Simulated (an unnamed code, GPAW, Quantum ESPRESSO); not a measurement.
# Bilayer ZnCl2: surface electronic structure, part 7 of 8

Wanted: the bands by layer, the work function or ionisation potential, and valence spectra of bilayer ZnCl2.

unnamed code, Quantum ESPRESSO 7.5 and GPAW 26.7.0; DFT, LDA, plane-wave PAW, default files, scalar-relativistic (the session's first sound run).

So far. Step 4 (Layer-resolved bands, DOS and potential): The largest force component on a free atom is 0.076 eV/Å. The relaxation held a dispersion term that this run leaves out, so the two needn't agree; the term doesn't enter the levels.

### Step 10. GPAW with atomic orbitals

This step: DFT, LDA, PAW datasets of GPAW, numerical atomic orbitals (LCAO), scalar-relativistic (GPAW 26.7.0).

An atomic-orbital basis pays off in large cells; this run shows what it costs in accuracy.

Input file run.py:

```python
import json
import numpy as np
from ase import Atoms
from ase.parallel import paropen
from gpaw import GPAW, PW, FermiDirac, Mixer, MixerDif, setup_paths

atoms = Atoms(['Cl', 'Zn', 'Cl', 'Cl', 'Zn', 'Cl'],
              cell=[[3.534808, 0.0, 0.0], [0.0, 3.504112, 0.0], [0.0, 0.0, 23.0025]],
              scaled_positions=[[0.0, 0.5, 0.667257], [-0.0, 0.0, 0.607311], [0.5, -0.0, 0.548536], [-0.0, 0.5, 0.451464], [0.5, 0.5, 0.392689], [0.5, -0.0, 0.332743]],
              pbc=(True, True, True))
params = dict(mode='lcao',
              xc='LDA',
              kpts={'size': (8, 8, 1), 'gamma': True},
              occupations=FermiDirac(0.02),
              nbands=-9,
              maxiter=200,
              txt='gs.txt',
              basis='dzp',
              h=0.2,
              mixer=Mixer(0.05, 8, 80))
atoms.calc = calc = GPAW(**params)
atoms.get_potential_energy()
ef = calc.get_fermi_level()
nk, ns = len(calc.get_ibz_k_points()), calc.get_number_of_spins()
out = dict(free=atoms.get_potential_energy(force_consistent=True), ef=ef, nel=calc.get_number_of_electrons(), cell=atoms.cell[:], frac=atoms.get_scaled_positions(wrap=False),
           eig=[[calc.get_eigenvalues(k, s) for k in range(nk)] for s in range(ns)], forces=atoms.get_forces(apply_constraint=False))
out['v'] = calc.get_electrostatic_potential().mean(axis=(0, 1))
out['site_potential'] = calc.get_atomic_electrostatic_potentials()
dos = calc.dos(shift_fermi_level=False)
e = ef + np.arange(-30, 12, 0.05)
out['e'], out['dos'] = e - ef, dos.raw_dos(e, width=0.12)
kpts = [[0.5, 0.5, 0.0], [0.475, 0.475, 0.0], [0.45, 0.45, 0.0], [0.425, 0.425, 0.0], ..., [0.5, 0.464286, 0.0]]  # list cut here
bands = calc.fixed_density(kpts=kpts, symmetry='off', txt='bands.txt')
out['band_e'] = [[bands.get_eigenvalues(k, s) for k in range(len(kpts))] for s in range(ns)]
bands.write('bands.gpw', mode='all')
with paropen('out.json', 'w') as f:
    json.dump(out, f, default=lambda a: a.tolist())
```

Started as:

```console
$ OMP_NUM_THREADS=1 mpirun -n 4 gpaw python run.py > run.log
```

The log of the run:

```text
__  _  _
 | _ |_)|_||  |
 |__||  | ||/\| - 26.7.0

units:  Angstrom and eV
cores:  4
OpenMP: True

Versions:

Paths:

Git-hashes:

OMP_NUM_THREADS: 1

Environment variables:
  GPAW_CPUPY:          False
  GPAW_DEBUG:          False
  GPAW_MPI_BACKEND:    cgpaw
  GPAW_MPI_OPTIONS:    None
  GPAW_NO_C_EXTENSION: False
  GPAW_NO_GPU_MPI:     False
  GPAW_TRACE:          False
  GPAW_USE_GPUS:       False

Input parameters:
  mode=LCAO(),
  basis={'default': 'dzp'},
  h=0.2,
  kpts=MonkhorstPack(size=(8, 8, 1), gamma=True),
  maxiter=200,
  mixer=Pulay(name='pulay', nmaxold=8, beta=0.05, weight=80, sigma=0.015, g_ss=None),
  nbands=-9,
  occupations=Occupations(name='fermi-dirac', width=0.02, fixmagmom=False),
  xc=XC(name='LDA')
   .--------.
  /|        |
 * |        |
 | |        |
 | |        |
 | |        |
 | |        |
 | |        |
 | |        |
 | |        |
 |Cl        |
 | |        |
 | |        |
 Zn|        |
 | |        |
 | | Cl     |
 |Cl        |
 | |        |
 | |   Zn   |
 | |        |
 | |        |
 | | Cl     |
 | |        |
 | |        |
 | |        |
[...]
| .--------.
 |/        /
 *--------*

Atoms  # Å, Bohr magnetons
|   | symbol |        x |        y |         z |    initial magnetic moments |
|---|--------|----------|----------|-----------|-----------------------------|
| 0 |     Cl | 0.000000 | 1.752056 | 15.348579 | ( 0.0000,  0.0000,  0.0000) |
| 1 |     Zn | 0.000000 | 0.000000 | 13.969671 | ( 0.0000,  0.0000,  0.0000) |
| 2 |     Cl | 1.767404 | 0.000000 | 12.617699 | ( 0.0000,  0.0000,  0.0000) |
| 3 |     Cl | 0.000000 | 1.752056 | 10.384801 | ( 0.0000,  0.0000,  0.0000) |
| 4 |     Zn | 1.767404 | 1.752056 |  9.032829 | ( 0.0000,  0.0000,  0.0000) |
| 5 |     Cl | 1.767404 | 0.000000 |  7.653921 | ( 0.0000,  0.0000,  0.0000) |

Unit cell  # Å
| periodic |        x |        y |         z |   lengths |    angles |
|----------|----------|----------|-----------|-----------|-----------|
|      yes | 3.534808 | 0.000000 |  0.000000 |  3.534808 | 90.000000 |
|      yes | 0.000000 | 3.504112 |  0.000000 |  3.504112 | 90.000000 |
|      yes | 0.000000 | 0.000000 | 23.002500 | 23.002500 | 90.000000 |

Number of symmetries: 4
Symmetry operations  # r_c * U_cc + t_c -> r_c
|   | kind |            matrix            |
|---|------|------------------------------|
| 0 |  E   |  1, 0, 0,  0, 1, 0,  0, 0, 1 |
| 1 |  σ   |  1, 0, 0,  0,-1, 0,  0, 0, 1 |
| 2 |  σ   | -1, 0, 0,  0, 1, 0,  0, 0, 1 |
| 3 |  C2  | -1, 0, 0,  0,-1, 0,  0, 0, 1 |

BZ-sampling:
  Number of BZ points: 64
  Number of IBZ points: 25

  Monkhorst-Pack size: [8, 8, 1]
  Monkhorst-Pack shift: [0.0625, 0.0625, 0.0]

K-points  # in reciprocal-cell coordinates
|     |                                coordinates |     weight |
|-----|--------------------------------------------|------------|
|   0 | (  0.00000000,   0.00000000,   0.00000000) | 0.01562500 |
|   1 | (  0.00000000,   0.12500000,   0.00000000) | 0.03125000 |
|   2 | (  0.00000000,   0.25000000,   0.00000000) | 0.03125000 |
|   3 | (  0.00000000,   0.37500000,   0.00000000) | 0.03125000 |
|   4 | (  0.00000000,   0.50000000,   0.00000000) | 0.01562500 |
|   5 | (  0.12500000,   0.00000000,   0.00000000) | 0.03125000 |
|   6 | (  0.12500000,   0.12500000,   0.00000000) | 0.06250000 |
|   7 | (  0.12500000,   0.25000000,   0.00000000) | 0.06250000 |
|   8 | (  0.12500000,   0.37500000,   0.00000000) | 0.06250000 |
|   9 | (  0.12500000,   0.50000000,   0.00000000) | 0.03125000 |
| ... |                                            |            |
|  24 | (  0.50000000,   0.50000000,   0.00000000) | 0.01562500 |

basis functions: 94
Spin-components: 1 (collinear spins)
Bands:           35
Projectors:      32
Spin-degeneracy: 2
Datatype:        <class 'complex'>

  Storage: CPU
  Wave functions: 1_316_000 bytes (329_000 per core)

Parallelization:
  kpt:    4
  domain: 1
  band:   1

Density:
  Valence electrons: 52.0
  Components: 1
  Grid points: [ 16  16 116]
  Charge: 0.0  # |e|

Potential:
  Grid points: [ 16  16 116]

species:
  Cl:
    name:    Chlorine
    Z:       17.0
    valence: 7
    core:    10
    charge:  0.0  # [|e|]
    file:    Cl.LDA.gz
    compensation charges:
      type: gauss
      rc: 0.25  # [Å]
      lmax: 2
    cutoffs:
      filter: 1.40  # [Å]
      core: 1.49  # [Å]
    projectors
    | kind |    occ | energy [eV] | rcut [Å] |
    |------|--------|-------------|----------|
    |   3s |  2.000 |     -20.688 |    0.794 |
    |   3p |  5.000 |      -8.701 |    0.794 |
    |    s |        |       6.523 |    0.794 |
    |    p |        |      18.511 |    0.794 |
    |    d |        |       0.000 |    0.794 |

    LCAO basis set for Cl:
      Name: dzp
      File: Cl.dzp.basis.gz
      Number of radial functions: 5
      Number of spherical harmonics: 13
        l=0, rc=5.1719 Bohr: 3s-sz confined orbital
        l=1, rc=6.2656 Bohr: 3p-sz confined orbital
        l=0, rc=2.8281 Bohr: 3s-dz split-valence wave
        l=1, rc=3.5156 Bohr: 3p-dz split-valence wave
        l=2, rc=6.2656 Bohr: d-type Gaussian polarization
      Number of RI-basis functions 0

  Zn:
    name:    Zinc
    Z:       30.0
    valence: 12
    core:    18
    charge:  0.0  # [|e|]
    file:    Zn.LDA.gz
    compensation charges:
      type: gauss
      rc: 0.37  # [Å]
      lmax: 2
    cutoffs:
      filter: 2.14  # [Å]
      core: 2.28  # [Å]
    projectors
    | kind |    occ | energy [eV] | rcut [Å] |
    |------|--------|-------------|----------|
    |   4s |  2.000 |      -6.218 |    1.286 |
    |   4p |  0.000 |      -1.230 |    1.270 |
    |   3d | 10.000 |     -10.426 |    1.180 |
    |    s |        |      20.994 |    1.286 |
    |    p |        |      25.981 |    1.270 |
    |    d |        |      16.786 |    1.180 |

    LCAO basis set for Zn:
      Name: dzp
      File: Zn.dzp.basis.gz
      Number of radial functions: 7
      Number of spherical harmonics: 21
        l=0, rc=8.1562 Bohr: 4s-sz confined orbital
        l=1, rc=12.4062 Bohr: 4p-sz confined orbital
        l=2, rc=4.3594 Bohr: 3d-sz confined orbital
        l=0, rc=4.7188 Bohr: 4s-dz split-valence wave
        l=1, rc=7.4844 Bohr: 4p-dz split-valence wave
        l=2, rc=2.8125 Bohr: 3d-dz split-valence wave
        l=1, rc=8.1562 Bohr: p-type Gaussian polarization
      Number of RI-basis functions 0

Reference energy: -147652.321941  # eV

eigensolver:
  <gpaw.new.lcao.eigensolver.LCAOEigensolver object at 0x14fdaffbb4d0>
density mixing:
  Pulay-Mixer
  Linear mixing parameters: 0.05
  Old densities: 8
[...]
|----------|----------|----------|-----------|-----------|-----------|
|      yes | 3.534808 | 0.000000 |  0.000000 |  3.534808 | 90.000000 |
|      yes | 0.000000 | 3.504112 |  0.000000 |  3.504112 | 90.000000 |
|      yes | 0.000000 | 0.000000 | 23.002500 | 23.002500 | 90.000000 |

Number of symmetries: 4
Symmetry operations  # r_c * U_cc + t_c -> r_c
|   | kind |            matrix            |
|---|------|------------------------------|
| 0 |  E   |  1, 0, 0,  0, 1, 0,  0, 0, 1 |
| 1 |  σ   |  1, 0, 0,  0,-1, 0,  0, 0, 1 |
| 2 |  σ   | -1, 0, 0,  0, 1, 0,  0, 0, 1 |
| 3 |  C2  | -1, 0, 0,  0,-1, 0,  0, 0, 1 |

BZ-sampling:
  Number of BZ points: 64
  Number of IBZ points: 25

  Monkhorst-Pack size: [8, 8, 1]
  Monkhorst-Pack shift: [0.0625, 0.0625, 0.0]

K-points  # in reciprocal-cell coordinates
|     |                                coordinates |     weight |
|-----|--------------------------------------------|------------|
|   0 | (  0.00000000,   0.00000000,   0.00000000) | 0.01562500 |
|   1 | (  0.00000000,   0.12500000,   0.00000000) | 0.03125000 |
|   2 | (  0.00000000,   0.25000000,   0.00000000) | 0.03125000 |
|   3 | (  0.00000000,   0.37500000,   0.00000000) | 0.03125000 |
|   4 | (  0.00000000,   0.50000000,   0.00000000) | 0.01562500 |
|   5 | (  0.12500000,   0.00000000,   0.00000000) | 0.03125000 |
|   6 | (  0.12500000,   0.12500000,   0.00000000) | 0.06250000 |
|   7 | (  0.12500000,   0.25000000,   0.00000000) | 0.06250000 |
|   8 | (  0.12500000,   0.37500000,   0.00000000) | 0.06250000 |
|   9 | (  0.12500000,   0.50000000,   0.00000000) | 0.03125000 |
| ... |                                            |            |
|  24 | (  0.50000000,   0.50000000,   0.00000000) | 0.01562500 |

basis functions: 94
Spin-components: 1 (collinear spins)
Bands:           35
Projectors:      32
Spin-degeneracy: 2
Datatype:        <class 'complex'>

  Storage: CPU
  Wave functions: 1_316_000 bytes (329_000 per core)

Parallelization:
  kpt:    4
  domain: 1
  band:   1

Density:
  Valence electrons: 52.0
  Components: 1
  Grid points: [ 16  16 116]
  Charge: 0.0  # |e|

Potential:
  Grid points: [ 16  16 116]

species:
  Cl:
    name:    Chlorine
    Z:       17.0
    valence: 7
    core:    10
    charge:  0.0  # [|e|]
    file:    Cl.LDA.gz
    compensation charges:
      type: gauss
      rc: 0.25  # [Å]
      lmax: 2
    cutoffs:
      filter: 1.40  # [Å]
      core: 1.49  # [Å]
    projectors
    | kind |    occ | energy [eV] | rcut [Å] |
    |------|--------|-------------|----------|
    |   3s |  2.000 |     -20.688 |    0.794 |
    |   3p |  5.000 |      -8.701 |    0.794 |
    |    s |        |       6.523 |    0.794 |
    |    p |        |      18.511 |    0.794 |
    |    d |        |       0.000 |    0.794 |

    LCAO basis set for Cl:
      Name: dzp
      File: Cl.dzp.basis.gz
      Number of radial functions: 5
      Number of spherical harmonics: 13
        l=0, rc=5.1719 Bohr: 3s-sz confined orbital
        l=1, rc=6.2656 Bohr: 3p-sz confined orbital
        l=0, rc=2.8281 Bohr: 3s-dz split-valence wave
        l=1, rc=3.5156 Bohr: 3p-dz split-valence wave
        l=2, rc=6.2656 Bohr: d-type Gaussian polarization
      Number of RI-basis functions 0

  Zn:
    name:    Zinc
    Z:       30.0
    valence: 12
    core:    18
    charge:  0.0  # [|e|]
    file:    Zn.LDA.gz
    compensation charges:
      type: gauss
      rc: 0.37  # [Å]
      lmax: 2
    cutoffs:
      filter: 2.14  # [Å]
      core: 2.28  # [Å]
    projectors
    | kind |    occ | energy [eV] | rcut [Å] |
    |------|--------|-------------|----------|
    |   4s |  2.000 |      -6.218 |    1.286 |
    |   4p |  0.000 |      -1.230 |    1.270 |
    |   3d | 10.000 |     -10.426 |    1.180 |
    |    s |        |      20.994 |    1.286 |
    |    p |        |      25.981 |    1.270 |
    |    d |        |      16.786 |    1.180 |

    LCAO basis set for Zn:
      Name: dzp
      File: Zn.dzp.basis.gz
      Number of radial functions: 7
      Number of spherical harmonics: 21
        l=0, rc=8.1562 Bohr: 4s-sz confined orbital
        l=1, rc=12.4062 Bohr: 4p-sz confined orbital
        l=2, rc=4.3594 Bohr: 3d-sz confined orbital
        l=0, rc=4.7188 Bohr: 4s-dz split-valence wave
        l=1, rc=7.4844 Bohr: 4p-dz split-valence wave
        l=2, rc=2.8125 Bohr: 3d-dz split-valence wave
        l=1, rc=8.1562 Bohr: p-type Gaussian polarization
      Number of RI-basis functions 0

Reference energy: -147652.321941  # eV

eigensolver:
  <gpaw.new.lcao.eigensolver.LCAOEigensolver object at 0x14fdb005a3c0>
density mixing:
  Pulay-Mixer
  Linear mixing parameters: 0.05
  Old densities: 8
  Fourier metric: weight=80, sigma=0.015

occupation numbers:
  Fermi-Dirac:
    width: 0.0200  # eV

FastPoissonSolver using
    Stencil: 6*3+1=19 point O(h^6) finite-difference Laplacian
    FFT axes: [np.int64(0), np.int64(1), np.int64(2)]
    FST axes: []

xc functional:
  name: None
interpolation: tri-quintic # 5. degree polynomial

convergence criteria:
- Maximum [total energy] change in last 3 cyles: 0.0005 eV / valence electron
- Maximum integral of absolute [dens]ity change: 0.0001 electrons / valence electron
- Maximum integral of absolute [eigenst]ate change: 4e-08 eV^2 / valence electron
maximum number of iterations: 200

SCF iterations
|iter     |      energy | eigst |  dens |
|---------|-------------|-------|-------|
|iter:   1|  -18.060818 |      c|       |
|iter:   2|  -18.014040 |      c| -1.41 |
|iter:   3|  -17.812853 |      c| -1.44 |
|iter:   4|  -17.782474 |      c| -1.76 |
|iter:   5|  -17.778437 |      c| -2.34 |
|iter:   6|  -17.776600c|      c| -2.46 |
|iter:   7|  -17.776425c|      c| -2.89 |
|iter:   8|  -17.776397c|      c| -3.20 |
|iter:   9|  -17.776313c|      c| -3.35 |
|iter:  10|  -17.776314c|      c| -4.23c|

Converged in 10 steps
Energy contributions relative to reference atoms: (reference = -147652.321941)

Energy contributions:
  Kinetic:          32.958852
  Coulomb:         -26.213181
  Zero:              0.534691
  External:          0.000000
  Xc:              -25.056675
  Entropy:          -0.000000
  Spinorbit:         0.000000
  ----------------------------
  Free energy:     -17.776314
  Extrapolated:    -17.776314

dipole moment: (-33.134331, -32.846595, 0.000000)  # |e|*Ang

Fermi level: -0.807
Eigenvalues  # (at kpt = [0.000, 0.000, 0.000])
| band index |      eig [eV] | occ [0-2] |
|------------|---------------|-----------|
|          0 |       -18.144 |     2.000 |
|        ... |               |           |
|         18 |        -4.906 |     2.000 |
|         19 |        -4.882 |     2.000 |
|         20 |        -4.728 |     2.000 |
|         21 |        -4.053 |     2.000 |
|         22 |        -3.906 |     2.000 |
|         23 |        -3.770 |     2.000 |
|         24 |        -3.573 |     2.000 |
|         25 |        -3.447 |     2.000 |
|         26 |         0.626 |     0.000 |
|         27 |         1.420 |     0.000 |
|         28 |         2.256 |     0.000 |
|         29 |         2.650 |     0.000 |
|         30 |         5.706 |     0.000 |
|         31 |         5.995 |     0.000 |
|         32 |         6.426 |     0.000 |
|         33 |         6.926 |     0.000 |
|         34 |         6.966 |     0.000 |

Gap: 4.073 eV
Transition (v -> c):
  (s=0, k=0, n=25, [0.00, 0.00, 0.00]) -> (s=0, k=0, n=26, [0.00, 0.00, 0.00])
No difference between direct/indirect transitions

Forces  # eV/Ang
|       x |       y |        z |
|---------|---------|----------|
| 0.00000 | 0.00000 |  0.05723 |  # Cl   0
| 0.00000 | 0.00000 |  0.03662 |  # Zn   1
| 0.00000 | 0.00000 | -0.00787 |  # Cl   2
| 0.00000 | 0.00000 |  0.00787 |  # Cl   3
| 0.00000 | 0.00000 | -0.03662 |  # Zn   4
| 0.00000 | 0.00000 | -0.05723 |  # Cl   5

```

This step gave:

```yaml
free_energy: -17.78 eV
fermi_energy: -0.8067 eV
gap_on_the_k_mesh: 4.073 eV
ionisation_potential_upper_face: 7.552 eV
upper_vacuum_level_less_the_lowest_empty_level_kohn_sham_affinity: 3.479 eV
ionisation_potential_lower_face: 7.552 eV
```

A(k,E), total over k along the path and E. Zero: valence-band maximum.

Ten even steps from '_' (0.0 eV⁻¹) to '@' (8.6 eV⁻¹), each cell a mean:
```
----________----____..::----..______________::==::______::--
______________..--..____________..--------==::______________
__________________......::::::--::..________________________
____________________....__....______________________________
________________________..__________________________________
____________________________________________________________
____________________________________________________________
____________________________________________________________
____________________________________________________________
____________________________________________________________
____________________________________________________________
________________________....________________________________
______________::==++******##**++==--======----______________
________::============------====----==++====::====..________
..--++**++++****------==++====**##%%**++====##%%****##++--..
@@%%****++--....::**##**==**==..__..::::----========++##@@@@
========----==++**--________..::::..____________::==========
......::::::--::________________....::::..__..::======--::..
----::::::..______..::::::::::....::..::--::--..______..----
________..::----==::..........--::::..______________________
------==::..______________________::::..__________::==------
**####**++--::::--====------====----++##@@@@%%@@@@########**
```
Columns: k along the path (Å⁻¹) from 0 to 3.05; rows upwards: E (eV) from -5.06 to 6.13.

[end of part 7 of 8]

[Logs are printed without paths, hosts, clocks, repeated set-up lines and the standing remarks that a program may print on its own settings, such as how far it seeks lower states.]

[Hosts, paths, dates, database ids (printed as entryN), source tags and the programs' standing remarks are cut or masked in the printed files.]

[Maps of the electrostatic potential energy from the unnamed code leave out the sawtooth potential of an applied field or a dipole correction, so their vacuum need not be flat; work functions include it.]
